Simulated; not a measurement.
An input for the program (ZrBrN (layers cut from the bulk crystal)):

```yaml
crystal:
  lattice:
    - [3.6348908642, 1.0e-10, 0.0]
    - [-1.8174454322, 3.1479078283, 0.0]
    - [0.0, 0.0, 36.3]
  atoms:
    - { symbol: Br, position: [0.6076301933, 0.3923698067, 0.4095455104] }
    - { symbol: Zr, position: [0.9409635267, 0.0590364733, 0.4642049077] }
    - { symbol: "N", position: [0.27429686, 0.72570314, 0.4761187423] }
    - { symbol: "N", position: [0.9409635267, 0.0590364733, 0.5238812577] }
    - { symbol: Zr, position: [0.27429686, 0.72570314, 0.5357950923] }
    - { symbol: Br, position: [0.6076301933, 0.3923698067, 0.5904544896] }
  periodic: [true, true, false]
kpoints:
  mp_grid: { grid: [6, 6, 1] }
  band_path:
    path:
      - [0.0, 0.0, 0.0]
      - [0.5, 0.0, 0.0]
      - [0.3333333333, 0.3333333333, 0.0]
      - [0.0333333333, 0.0333333333, 0.0]
    npoints: 1
hamiltonian:
  xc: pbe
scf:
  occupations: { method: fixed }
  n_extra_bands: 12
magnetization:
  noncollinear: true
  spin_orbit: true
output:
  eigenvalues: true
  forces: true
  stress: true
  write_density: true
  write_potential: true
  elf: true
  volumetric_format: npy
```

```sh
dft run input.yaml --threads 4 --pin off --max-ram 17510MiB --backend cpu --events-out ev --progress --plain --runs-dir out
```

Q: Estimate wall time and host memory on 4 threads of Arm Neoverse V1, shared host.

It took 23 s; on shared hardware allow 12 s to 47 s. Peak host memory was 1.9 GiB. The sizes that set the cost: 7993 plane waves a state, 7 irreducible k points and 9 SCF cycles.

[Paths, hosts, dates, memory and timing lines, banners, echoed tables and standing remarks are left out of the program output.]

[Logs are printed without paths, hosts, clocks, repeated set-up lines and the standing remarks that a program may print on its own settings, such as how far it seeks lower states.]

[Runs of the session that timed out or met a known fault of the program may be left out.]

[Cells called generated may have been cut or substituted from an entry of the Crystallography Open Database or the Materials Project.]

[Hosts, paths, dates, database ids (printed as entryN), source tags and the programs' standing remarks are cut or masked in the printed files.]
